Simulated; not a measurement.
# V_Al-V_O in Al2O3 (R-3c), charge 0

How does the lattice of Al2O3 (R-3c) respond to V_Al-V_O at charge 0, and which states lie at the filling edge? The model is a cell of 80 host atoms with 1 Al and 1 O taken out.

Calculated with an electronic-structure code; plane-wave PAW DFT, PBEsol; relaxation and single points of a defect supercell.

## 1. Set-up

The cell holds 78 atoms: 31 Al and 47 O. Its edges and angles: a = 10.278 Å, b = 10.278 Å, c = 10.278 Å, α = 55.3°, β = 55.3°, γ = 55.3°. It derives from Al2O3 (space group R-3c). Nearest the centre at fractional (0.526, 0.352, 0.449): O17 at 2.13 Å, O46 at 2.19 Å, Al51 at 2.24 Å, O19 at 2.24 Å, O25 at 2.24 Å, Al40 at 2.47 Å, Al52 at 2.69 Å, O15 at 2.75 Å.

Known beforehand: the electronic dielectric constant, (3.29, 3.29, 3.26), and the static one, (9.66, 9.66, 11.75), from a response run on this crystal (DFPT, PBEsol) at that run's own cell.

The cell's shortest repeat is 9.5 Å.

The run is spin-polarised, with the moment locked to 1 μB.

## 2. Geometry, PBEsol

Each atom starts 0.05 Å or so off its site in a random direction. Forces are taken at one point at (¼, ¼, ¼). The electron count is odd, so at least one spin is unpaired; this run locks the moment at 1 μB.

Contents of q0_M1.relax/input.yaml:

```yaml
crystal:
  lattice:
    - [4.77330533, 2.75586912, 8.67524507]
    - [-4.77330533, 2.75586912, 8.67524507]
    - [0.0, -5.51173823, 8.67524507]
  atoms:
    - { symbol: Al, position: [0.3239766, 0.3239766, 0.3239766] }
    - { symbol: Al, position: [0.0739766, 0.0739766, 0.0739766] }
    - { symbol: Al, position: [0.1760234, 0.1760234, 0.1760234] }
    - { symbol: O, position: [0.22208415, 0.02791585, 0.375] }
    - { symbol: O, position: [0.47208415, 0.125, 0.27791585] }
    - { symbol: O, position: [0.02791585, 0.375, 0.22208415] }
    - { symbol: O, position: [0.375, 0.22208415, 0.02791585] }
    - { symbol: O, position: [0.125, 0.27791585, 0.47208415] }
    - { symbol: O, position: [0.27791585, 0.47208415, 0.125] }
    - { symbol: Al, position: [0.3239766, 0.3239766, 0.8239766] }
    - { symbol: Al, position: [0.4260234, 0.4260234, 0.9260234] }
    - { symbol: Al, position: [0.0739766, 0.0739766, 0.5739766] }
    - { symbol: Al, position: [0.1760234, 0.1760234, 0.6760234] }
    - { symbol: O, position: [0.22208415, 0.02791585, 0.875] }
    - { symbol: O, position: [0.47208415, 0.125, 0.77791585] }
    - { symbol: O, position: [0.02791585, 0.375, 0.72208415] }
    - { symbol: O, position: [0.375, 0.22208415, 0.52791585] }
    - { symbol: O, position: [0.125, 0.27791585, 0.97208415] }
    - { symbol: O, position: [0.27791585, 0.47208415, 0.625] }
    - { symbol: Al, position: [0.3239766, 0.8239766, 0.3239766] }
    - { symbol: Al, position: [0.4260234, 0.9260234, 0.4260234] }
    - { symbol: Al, position: [0.0739766, 0.5739766, 0.0739766] }
    - { symbol: Al, position: [0.1760234, 0.6760234, 0.1760234] }
    - { symbol: O, position: [0.22208415, 0.52791585, 0.375] }
    - { symbol: O, position: [0.47208415, 0.625, 0.27791585] }
    - { symbol: O, position: [0.02791585, 0.875, 0.22208415] }
    - { symbol: O, position: [0.375, 0.72208415, 0.02791585] }
    - { symbol: O, position: [0.125, 0.77791585, 0.47208415] }
    - { symbol: O, position: [0.27791585, 0.97208415, 0.125] }
    - { symbol: Al, position: [0.3239766, 0.8239766, 0.8239766] }
    - { symbol: Al, position: [0.4260234, 0.9260234, 0.9260234] }
    - { symbol: Al, position: [0.0739766, 0.5739766, 0.5739766] }
    - { symbol: Al, position: [0.1760234, 0.6760234, 0.6760234] }
    - { symbol: O, position: [0.22208415, 0.52791585, 0.875] }
    - { symbol: O, position: [0.47208415, 0.625, 0.77791585] }
    - { symbol: O, position: [0.02791585, 0.875, 0.72208415] }
    - { symbol: O, position: [0.375, 0.72208415, 0.52791585] }
    - { symbol: O, position: [0.125, 0.77791585, 0.97208415] }
    - { symbol: O, position: [0.27791585, 0.97208415, 0.625] }
    - { symbol: Al, position: [0.8239766, 0.3239766, 0.3239766] }
    - { symbol: Al, position: [0.9260234, 0.4260234, 0.4260234] }
    - { symbol: Al, position: [0.5739766, 0.0739766, 0.0739766] }
    - { symbol: Al, position: [0.6760234, 0.1760234, 0.1760234] }
    - { symbol: O, position: [0.72208415, 0.02791585, 0.375] }
    - { symbol: O, position: [0.97208415, 0.125, 0.27791585] }
    - { symbol: O, position: [0.52791585, 0.375, 0.22208415] }
    - { symbol: O, position: [0.875, 0.22208415, 0.02791585] }
    - { symbol: O, position: [0.77791585, 0.47208415, 0.125] }
    - { symbol: Al, position: [0.8239766, 0.3239766, 0.8239766] }
    - { symbol: Al, position: [0.9260234, 0.4260234, 0.9260234] }
    - { symbol: Al, position: [0.5739766, 0.0739766, 0.5739766] }
    - { symbol: Al, position: [0.6760234, 0.1760234, 0.6760234] }
    - { symbol: O, position: [0.72208415, 0.02791585, 0.875] }
    - { symbol: O, position: [0.97208415, 0.125, 0.77791585] }
    - { symbol: O, position: [0.52791585, 0.375, 0.72208415] }
    - { symbol: O, position: [0.875, 0.22208415, 0.52791585] }
    - { symbol: O, position: [0.625, 0.27791585, 0.97208415] }
    - { symbol: O, position: [0.77791585, 0.47208415, 0.625] }
    - { symbol: Al, position: [0.8239766, 0.8239766, 0.3239766] }
    - { symbol: Al, position: [0.9260234, 0.9260234, 0.4260234] }
    - { symbol: Al, position: [0.5739766, 0.5739766, 0.0739766] }
    - { symbol: Al, position: [0.6760234, 0.6760234, 0.1760234] }
    - { symbol: O, position: [0.72208415, 0.52791585, 0.375] }
    - { symbol: O, position: [0.97208415, 0.625, 0.27791585] }
    - { symbol: O, position: [0.52791585, 0.875, 0.22208415] }
    - { symbol: O, position: [0.875, 0.72208415, 0.02791585] }
    - { symbol: O, position: [0.625, 0.77791585, 0.47208415] }
    - { symbol: O, position: [0.77791585, 0.97208415, 0.125] }
    - { symbol: Al, position: [0.8239766, 0.8239766, 0.8239766] }
    - { symbol: Al, position: [0.9260234, 0.9260234, 0.9260234] }
    - { symbol: Al, position: [0.5739766, 0.5739766, 0.5739766] }
    - { symbol: Al, position: [0.6760234, 0.6760234, 0.6760234] }
    - { symbol: O, position: [0.72208415, 0.52791585, 0.875] }
    - { symbol: O, position: [0.97208415, 0.625, 0.77791585] }
    - { symbol: O, position: [0.52791585, 0.875, 0.72208415] }
    - { symbol: O, position: [0.875, 0.72208415, 0.52791585] }
    - { symbol: O, position: [0.625, 0.77791585, 0.97208415] }
    - { symbol: O, position: [0.77791585, 0.97208415, 0.625] }
  host:
    repeats: [2, 2, 2]
    atoms:
      - { symbol: Al, position: [0.6479532, 0.6479532, 0.6479532] }
      - { symbol: Al, position: [0.8520468, 0.8520468, 0.8520468] }
      # ... 8 more atoms of the perfect host
basis:
  ecutwfc: 420
  xc_grid: 2
hamiltonian:
  xc: pbesol
  pseudopotentials: { kind: paw, paw: { folder: soft_1 }, xc_functional: pbe }
kpoints:
  mp_grid: { grid: [1, 1, 1], shift: [0.25, 0.25, 0.25] }
magnetization:
  spin_polarized: true
  initial_magnetization: 1
  spin_locking: { lock_magnetization: hard }
scf:
  occupations: { method: fixed }
  max_iter: 80
output:
  forces: true
  charged_corrections:
    epsilon: [3.29, 3.29, 3.26]
    static_epsilon: [9.66, 9.66, 11.75]
    defect_position: [0.525512, 0.35197, 0.449054]
relax:
  f_tol: 0.02
  max_steps: 80
  random_displacement: { amplitude: 0.05, seed: 6139 }
checkpoint:
  write: "../q0_M1.relax.run"
  compress: false
  write_wavefunctions: true
  write_every: 100000
```

Started as:

```bash
dft run input.yaml --threads 4 --pin off --max-ram 7536MiB --backend cpu --events-out ev --progress --plain --runs-dir out
```

Numbers of over 12 decimals in the logs are rounded to 6 here.

Log:

```text
[... repeated set-up lines and file paths are left out, and long positions are rounded to six places ...]
Engine: dft, aarch64-unknown-linux-gnu
Pseudopotentials: kind: paw
Pseudopotential: Al, paw, valence charge 3, recommended cutoff 420 eV (normal), soft_1/Al.paw
Pseudopotential: O, paw, valence charge 6, recommended cutoff 420 eV (normal), soft_1/O.paw
Functional definition: PBEsol
  exchange = pbesol_x
  correlation = pbesol_c
Crystal: 78 atoms, lattice volume = 684.717 Å³
Basis set: ecut = 420 eV, 13355 PW (Γ), exchange–correlation on 144×144×144 points (8 copies of the dense FFT grid, shifted against one another)
Bands: 266, of which v1, the nominal top of the filled ones, is band 188 counted from 1 (187 counted from 0)
Symmetry: 1 space group operations
k-points: 1
Non-local potential: Al, projectors of the file, l = 0: 2, l = 1: 2, l = 2: 1
Non-local potential: O, projectors of the file, l = 0: 2, l = 1: 2, l = 2: 1
PAW form: soft (Blöchl's): semilocal exchange-correlation on the pseudo side does not see the compensation charge
PAW frozen core: Al, regenerated for the run's functional, and the local potential with it (the file was generated under x = pbe(κ = 0.804, μ = 0.219515), c = pbe(β = 0.066725))
PAW frozen core: O, regenerated for the run's functional, and the local potential with it (the file was generated under x = pbe(κ = 0.804, μ = 0.219515), c = pbe(β = 0.066725))
PAW one-centre angular grid: Al, 110 points (default); XC on 64 Gauss nodes
PAW one-centre angular grid: O, 110 points (default); XC on 64 Gauss nodes
Initial density: superposition of atomic densities (chi_scale 0.1, normalization cell, long waves kept (reshape's long-wave potential 0.19 eV rms))
Starting moments: Σ|m| = 1 μB on 78 of 78 sites
Initial wavefunctions: pseudopotential atomic-orbital guess
Functional: x = pbesol(κ = 0.804, μ = 0.123457), c = pbesol(β = 0.046)
SCF iter   1: F=—  HF=-42757.210584 eV  |F-HF|=—  |Δ(HF+E_count)|=         —  Δρ=6.12e-2 (↑5.91e-2 ↓6.12e-2)  dr2=9.56e1  dr2_m=7.60e-1  M=1.000 μB ∫|m|=1.022 μB  β_m=0.30  ethr=3.10e-3  ⟨swp⟩=5.0  Hψ=1600  notcnv=0  defer=152
preconditioner: auto → Resta (q_TF=auto, 2.468 Å⁻¹)  ε∞=3.3  [insulator: Δε(μ)=0.216 eV  Ē_g=18.000 eV  n_scr=174 (ndim 8)  ℏωp=27.5 eV  f_vac=0.000  ε∞_Penn≈3.3]
spin=Collinear: Resta preconditioning applied to the charge; magnetization (m = ρ↑ − ρ↓) channel mixes plain (no charge-response kernel on spin).
SCF iter   2: F=—  HF=-42737.590538 eV  |F-HF|=—  |Δ(HF+E_count)|=    1.96e1  Δρ=3.28e-2 (↑2.90e-2 ↓3.28e-2)  dr2=2.66e1  dr2_m=4.05e-1  M=1.000 μB ∫|m|=1.052 μB  β_m=0.41  ethr=3.10e-3  ⟨swp⟩=3.0  Hψ=910  notcnv=0  defer=153
SCF iter   3: F=—  HF=-42733.444445 eV  |F-HF|=—  |Δ(HF+E_count)|=    4.15e0  Δρ=3.17e-2 (↑3.07e-2 ↓3.17e-2)  dr2=2.94e1  dr2_m=2.20e-1  M=1.000 μB ∫|m|=1.088 μB  β_m=0.34  ethr=3.10e-3  ⟨swp⟩=3.5  Hψ=773  notcnv=0  defer=152
SCF iter   4: F=—  HF=-42731.305954 eV  |F-HF|=—  |Δ(HF+E_count)|=    2.14e0  Δρ=1.99e-2 (↑1.33e-2 ↓1.99e-2)  dr2=5.85e0  dr2_m=2.95e-1  M=1.000 μB ∫|m|=1.084 μB  β_m=0.41  ethr=3.10e-3  ⟨swp⟩=2.0  Hψ=843  notcnv=0  defer=152
SCF iter   5: F=—  HF=-42731.069521 eV  |F-HF|=—  |Δ(HF+E_count)|=   2.36e-1  Δρ=1.85e-2 (↑9.03e-3 ↓1.85e-2)  dr2=4.81e0  dr2_m=3.14e-1  M=1.000 μB ∫|m|=1.108 μB  β_m=0.37  ethr=1.56e-3  ⟨swp⟩=2.5  Hψ=759  notcnv=0  defer=153
SCF iter   6: F=—  HF=-42730.545719 eV  |F-HF|=—  |Δ(HF+E_count)|=   5.24e-1  Δρ=8.30e-3 (↑4.02e-3 ↓8.30e-3)  dr2=8.32e-1  dr2_m=9.11e-2  M=1.000 μB ∫|m|=1.089 μB  β_m=0.42  ethr=1.28e-3  ⟨swp⟩=2.0  Hψ=620  notcnv=0  defer=153
SCF iter   7: F=—  HF=-42730.535291 eV  |F-HF|=—  |Δ(HF+E_count)|=   1.04e-2  Δρ=1.62e-2 (↑2.73e-3 ↓1.62e-2)  dr2=1.82e0  dr2_m=4.86e-1  M=1.000 μB ∫|m|=1.111 μB  β_m=0.58  ethr=2.22e-4  ⟨swp⟩=2.0  Hψ=679  notcnv=0  defer=153  recentre
SCF iter   8: F=—  HF=-42730.583002 eV  |F-HF|=—  |Δ(HF+E_count)|=   4.77e-2  Δρ=1.07e-2 (↑2.68e-3 ↓1.07e-2)  dr2=1.18e0  dr2_m=1.50e-1  M=1.000 μB ∫|m|=1.164 μB  β_m=0.48  ethr=2.22e-4  ⟨swp⟩=2.5  Hψ=843  notcnv=0  defer=153
SCF iter   9: F=—  HF=-42730.563794 eV  |F-HF|=—  |Δ(HF+E_count)|=   1.92e-2  Δρ=1.35e-2 (↑1.22e-3 ↓1.35e-2)  dr2=1.46e0  dr2_m=3.12e-1  M=1.000 μB ∫|m|=1.118 μB  β_m=0.48  ethr=2.22e-4  ⟨swp⟩=2.0  Hψ=678  notcnv=0  defer=153
SCF iter  10: F=—  HF=-42730.549006 eV  |F-HF|=—  |Δ(HF+E_count)|=   1.48e-2  Δρ=9.29e-3 (↑5.12e-4 ↓9.29e-3)  dr2=7.64e-1  dr2_m=1.35e-1  M=1.000 μB ∫|m|=1.158 μB  β_m=0.57  ethr=2.22e-4  ⟨swp⟩=2.0  Hψ=391  notcnv=0  defer=153
SCF iter  11: F=—  HF=-42730.535980 eV  |F-HF|=—  |Δ(HF+E_count)|=   1.30e-2  Δρ=1.83e-3 (↑5.38e-4 ↓1.83e-3)  dr2=2.73e-2  dr2_m=6.76e-3  M=1.000 μB ∫|m|=1.226 μB  β_m=0.66  ethr=2.04e-4  ⟨swp⟩=2.0  Hψ=472  notcnv=0  defer=150
SCF iter  12: F=—  HF=-42730.540600 eV  |F-HF|=—  |Δ(HF+E_count)|=   4.62e-3  Δρ=6.19e-3 (↑1.82e-4 ↓6.19e-3)  dr2=3.33e-1  dr2_m=6.00e-2  M=1.000 μB ∫|m|=1.262 μB  β_m=0.66  ethr=7.27e-6  ⟨swp⟩=2.0  Hψ=622  notcnv=0  defer=153
SCF iter  13: F=—  HF=-42730.538276 eV  |F-HF|=—  |Δ(HF+E_count)|=   2.32e-3  Δρ=3.59e-3 (↑3.83e-4 ↓3.59e-3)  dr2=1.17e-1  dr2_m=1.99e-2  M=1.000 μB ∫|m|=1.210 μB  β_m=0.47  ethr=7.27e-6  ⟨swp⟩=2.0  Hψ=677  notcnv=0  defer=153
[...]
SCF iter  23: F=-42730.537242 eV  HF=-42730.537242 eV  |F-HF|=6.48e-9  |Δ(HF+E_count)|=   1.29e-8  Δρ=2.05e-6 (↑1.35e-6 ↓2.05e-6)  dr2=2.07e-8  dr2_m=1.35e-8  M=1.000 μB ∫|m|=1.294 μB  ethr=2.92e-10  ⟨swp⟩=2.0  Hψ=830  notcnv=0
SCF 1 converged in 23 iterations: F = -42730.537242 eV  dr2 = 2.07e-8
  greatest PAW one-centre occupation: 0.864 electrons in one spin orbital (limit 2), on the O atom at site 23 (counted from 0), in its partial waves of l = 0
relax step   1: F+E_penalty+E_count = -42730.53724202 eV  Δ(F+E_penalty+E_count) = +0.000e0 eV  max|allowed force component| = 4.332e0 eV/Å  Δτ_max = 0.0000 Å  (23 SCF iters, dr2 threshold 1.00e-5 eV, accepted)
[...]
relax step   2: F+E_penalty+E_count = -42733.73149860 eV  Δ(F+E_penalty+E_count) = -3.194e0 eV  max|allowed force component| = 2.386e0 eV/Å  Δτ_max = 0.1443 Å  (17 SCF iters, dr2 threshold 1.00e-4 eV, accepted)
relax step   3: F+E_penalty+E_count = -42735.40053897 eV  Δ(F+E_penalty+E_count) = -1.669e0 eV  max|allowed force component| = 6.851e-1 eV/Å  Δτ_max = 0.2000 Å  (14 SCF iters, dr2 threshold 1.00e-4 eV, accepted)
relax step   4: F+E_penalty+E_count = -42735.60050066 eV  Δ(F+E_penalty+E_count) = -2.000e-1 eV  max|allowed force component| = 2.961e-1 eV/Å  Δτ_max = 0.0981 Å  (13 SCF iters, dr2 threshold 3.87e-5 eV, accepted)
relax step   5: F+E_penalty+E_count = -42735.62552199 eV  Δ(F+E_penalty+E_count) = -2.502e-2 eV  max|allowed force component| = 7.453e-2 eV/Å  Δτ_max = 0.0199 Å  (14 SCF iters, dr2 threshold 7.23e-6 eV, accepted)
relax step   6: F+E_penalty+E_count = -42735.62758186 eV  Δ(F+E_penalty+E_count) = -2.060e-3 eV  max|allowed force component| = 3.246e-2 eV/Å  Δτ_max = 0.0043 Å  (13 SCF iters, accepted)
[...]
relax step   7: F+E_penalty+E_count = -42735.62795289 eV  Δ(F+E_penalty+E_count) = -3.710e-4 eV  max|allowed force component| = 1.166e-2 eV/Å  Δτ_max = 0.0023 Å  (12 SCF iters, accepted)
NSCF: frozen V_eff on 1 k-points
the band table was solved once a step of the walk had ended and its energy, with any forces and stress, was formed, with the checks that follow a solve (2803 applications of the Hamiltonian). They found nothing against the state; [...]
SCF converged after 12 iterations
Stability checked in part: among states of this total moment the steps that led to this state did not find it unstable. No probe was made; neither looks for a lower state of another moment (fixed_total_moment; see scf.lower_state_search)
Magnetization: 1.0000 μB (188.0000 up, 187.0000 down)
Absolute magnetization: 1.0898 μB (∫|ρ↑−ρ↓|, with the PAW one-centre terms)
Spin contamination: 0.0016 ħ² per cell (⟨S²⟩ above its minimum at these occupations)
Per-site moments (μB) at R_I (Å): [(-0.00041052, 0.764558), (-6.084951492293789e-5, 0.760761), (-2.8971259747106748e-6, 0.758411), [... 75 left out ...]
Free energy (F): -42735.627953 eV
Harris-Foulkes:  -42735.627953 eV  (|F-HF|=9.24e-10)
Internal energy: -42735.627953 eV  (E = F + TS)
E sigma→0 (E₀):  -42735.627953 eV
Fermi energy:    7.626407 (↑ 7.492661, ↓ 7.626407) eV
--- Per-component energies (eV) ---
  E_band       = 305.252288
  E_kinetic    = 8885.481489
  E_local      = -16162.840081  (includes V_loc(G=0)·N_el)
  E_nonlocal   = 2768.467779
  E_hartree    = 6138.203982
  E_xc         = -4564.899633
  E_vxc        = -5284.642669  (∫ρ·V_xc dr)
  E_paw        = -21564.443974  (= ΣΔE_a)
  E_vpaw       = -2177.659328  (= ΣTr[D̂ρ^β])
  E_aug_tail   = 0.037163  (compensation charges beyond the density's cutoff)
  E_ewald      = -18237.886521
  E_core_change = 2.251843  (= ΣΔE_core)
  E_smearing   = -0.000000  (= −TS)
  E_closure    = 0.000000  (closes the sum)
  Σ components = -42735.627953   (vs F -42735.627953, Δ=0.00e0)
--- Forces (eV/Å), atoms counted from 1 ---
  atom   1  Al    -0.00721635     0.00271529     0.00976726
  atom   2  Al     0.00042762    -0.00083079    -0.00219988
  [... 12 atoms left out ...]
  atom  15  O      0.00141014    -0.00243328     0.00186681
  [... 1 atom left out ...]
  atom  17  O     -0.00017254    -0.00225868     0.00072598
  [... 1 atom left out ...]
  atom  19  O     -0.00325180    -0.00045054     0.00064012
  [... 4 atoms left out ...]
  atom  24  O      0.00450169     0.00505545    -0.00176738
  atom  25  O     -0.00264421    -0.00362305    -0.00021436
  [... 14 atoms left out ...]
  atom  40  Al    -0.00075243    -0.00011198     0.00241153
  [... 5 atoms left out ...]
  atom  46  O      0.00437453    -0.00265465     0.00044348
  [... 1 atom left out ...]
  atom  48  O     -0.00481366     0.00248058    -0.00152883
  [... 2 atoms left out ...]
  atom  51  Al    -0.00077614     0.00017643    -0.00388884
  atom  52  Al     0.00156344     0.00184612    -0.00184435
  [... 26 atoms left out ...]
  max |Σ_I F_I| component: 6.98e-7 eV/Å
--- Band table (eV) ---
  k-point 0 ↑: bands = ["-11.9591", "-11.4405", "-11.1653", "-11.0057", [... 258 left out ...] "20.0761", "20.1131", "20.1440", "20.1709"]
  k-point 0 ↓: bands = ["-11.9462", "-11.4289", "-11.1595", "-10.9962", [... 258 left out ...] "20.0854", "20.1207", "20.1532", "20.1772"]
--- Relaxed structure (7 steps of the walk, 7 accepted, 0 SCFs on fresh bases) ---
  F+E_penalty+E_count = -42735.62795289 eV   max|allowed force component| = 1.166e-2 eV/Å
  atoms:
    - { symbol: Al, position: [0.332379, 0.331068, 0.331527] }
    - { symbol: Al, position: [0.073709, 0.075332, 0.072290] }
    [... 12 atoms left out ...]
    - { symbol: O, position: [0.476821, 0.130118, 0.765764] }
    [... 1 atom left out ...]
    - { symbol: O, position: [0.373290, 0.207625, 0.533880] }
    [... 1 atom left out ...]
    - { symbol: O, position: [0.261736, 0.479228, 0.637418] }
    [... 4 atoms left out ...]
    - { symbol: O, position: [0.206964, 0.532191, 0.371424] }
    - { symbol: O, position: [0.476357, 0.641004, 0.261514] }
    [... 14 atoms left out ...]
    - { symbol: Al, position: [0.850194, 0.333337, 0.303953] }
    [... 5 atoms left out ...]
    - { symbol: O, position: [0.534436, 0.368819, 0.213921] }
    [... 1 atom left out ...]
    - { symbol: O, position: [0.780518, 0.469363, 0.125621] }
    [... 2 atoms left out ...]
    - { symbol: Al, position: [0.559862, 0.063486, 0.581059] }
    - { symbol: Al, position: [0.679428, 0.166703, 0.693626] }
    [... 26 atoms left out ...]
```

Run time: 2.5 min. Hardware: 4 threads of Arm Neoverse V2, shared host; peak memory 2.2 GiB.

Step by step:

| step | energy less that of the first step (eV) | largest force component (eV/Å) |
| --- | --- | --- |
| 1 | 0.0000 | 4.3321 |
| 2 | -3.1943 | 2.3856 |
| 3 | -4.8633 | 0.6851 |
| 4 | -5.0633 | 0.2961 |
| 5 | -5.0883 | 0.0745 |
| 6 | -5.0903 | 0.0325 |
| 7 | -5.0907 | 0.0117 |

The atoms that moved most (Å, from the sites as typed, ahead of the random displacement, the mean shift of all atoms taken out):

| atom | dx | dy | dz | length |
| --- | --- | --- | --- | --- |
| Al40 | 0.079 | 0.206 | 0.137 | 0.260 |
| Al1 | 0.005 | -0.001 | 0.202 | 0.202 |
| Al51 | -0.019 | -0.109 | -0.150 | 0.186 |
| Al52 | 0.059 | -0.115 | 0.103 | 0.166 |
| O25 | -0.057 | 0.144 | 0.036 | 0.159 |
| O24 | -0.094 | -0.012 | -0.123 | 0.155 |
| O19 | -0.113 | -0.095 | 0.031 | 0.151 |
| O17 | 0.059 | -0.079 | -0.086 | 0.132 |

The largest force component ends at 0.0117 eV/Å, within the tolerance of 0.02 eV/Å. The energy fell by 5.09 eV, counted from the randomly displaced start.

The atoms nearest to the centre after the run:

| atom | distance (Å) |
| --- | --- |
| O17 | 2.242 |
| O46 | 2.274 |
| Al51 | 2.353 |
| O25 | 2.384 |
| O19 | 2.385 |
| O15 | 2.655 |
| Al40 | 2.708 |
| Al52 | 2.846 |
| O55 | 2.860 |

(Continued in part 2 of 2.)

[Logs are printed without paths, hosts, clocks, repeated set-up lines and the standing remarks that a program may print on its own settings, such as how far it seeks lower states.]

[Hosts, paths, dates, database ids (printed as entryN), source tags and the programs' standing remarks are cut or masked in the printed files.]

[A defect's name tells the site on which it was built; relaxed atoms can leave that site.]

[For some hosts the program warned that the k-mesh of the response run may be too coarse for force constants and the static dielectric constant; such warnings are not shown here.]
